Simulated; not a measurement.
## Mg2Ge (Fm-3m): pressure against volume, fitted and tested on a withheld row

The database entry behind the starting cell differs from later determinations by our own check (0.1 to 0.3 % short, probably kX units), so it need not match the best structure at ambient conditions.

System: Mg2Ge (Fm-3m), 2 Mg and 1 Ge in the cell. From the study “Mg2Ge (Fm-3m): zone-centre modes under pressure”.

Method: DFT PBEsol, scalar-relativistic, plane waves, PAW; PAW set soft_1. Settings shared by all rows: cutoff 420 eV, Gaussian occupations, smearing width 0.01 eV. The PAW files were made for PBE; the program adapts parts of them to the functional of the run, but their partial waves stay those of PBE, an approximation that was not tested in this session. Only the zone centre was solved, so an instability at another wavevector cannot show here.

Each row is one cell with its response, relaxed at fixed volume as far as symmetry leaves anything free; energies are extrapolated to zero smearing, and E0 is that at rest; shape and atoms are relaxed in each cell where symmetry leaves them free; all runs use 12×12×12 k points and Gaussian smearing of 0.01 eV.

Results; the value marked ? is withheld:

```csv
volume (Å³/atom),pressure (GPa)
19.33,6.871
19.76,5.203
20.189,3.699
20.619,2.339
21.048,1.112
21.263,0.545
21.478,?
21.907,-0.994
22.337,-1.895
22.766,-2.708
```

Choose a law, fit it, and give the withheld pressure (volume = 21.478 Å³/atom).

**Law.** The bulk modulus is B = −dP/d ln V, and it changes with volume, so the pressure is fitted as a parabola in u = ln(V/21.263). In symbols, P = c0 + c1 u + c2 u², with pressure in GPa.

**Fit.** Least squares on 9 rows gives c0 = 0.53743, c1 = -55.2396 and c2 = 116.143.

```csv
volume (Å³/atom),u,computed,fit,computed − fit
19.33,-0.09531,6.871,6.8574,0.0136
19.76,-0.073309,5.203,5.2112,-0.0082
20.189,-0.051831,3.699,3.7125,-0.0135
20.619,-0.030755,2.339,2.3462,-0.0072
21.048,-0.010163,1.112,1.1108,0.0012
21.263,0,0.545,0.5374,0.0076
21.907,0.029838,-0.994,-1.0074,0.0134
22.337,0.049276,-1.895,-1.9025,0.0075
22.766,0.0683,-2.708,-2.6936,-0.0144
```

At V = 21.263, where u = 0, the slope gives B = −dP/d ln V = 55.2 GPa. The fit crosses zero pressure at u = 0.00994, V = 21.48 Å³/atom.

**Prediction.** At volume = 21.478 Å³/atom, u = 0.010061, so the law predicts -0.0066 GPa. The computed value is 0.005 GPa, 0.0116 above the prediction. The row lies between fitted rows, so this is an interpolation. The miss is about equal to the rms residual of the fit, 0.0105.

Measured cost of this study's runs, whether or not they are used above (PBEsol, Mg2Ge, 3 atoms, cutoff 420 eV), all on 4 threads of Arm Neoverse V1, shared host:

| run | k-mesh | runs | wall time |
| --- | --- | --- | --- |
| cell relaxation | 10×10×10 | 1 | 4 s |
| cell relaxation | 12×12×12 | 1 | 3.9 s |
| DFPT phonons | 12×12×12 | 10 | 14 to 17 s each |
| SCF | 12×12×12 | 9 | 1.3 to 1.9 s each |

[Logs are printed without paths, hosts, clocks, repeated set-up lines and the standing remarks that a program may print on its own settings, such as how far it seeks lower states.]

[Hosts, paths, dates, database ids (printed as entryN), source tags and the programs' standing remarks are cut or masked in the printed files.]
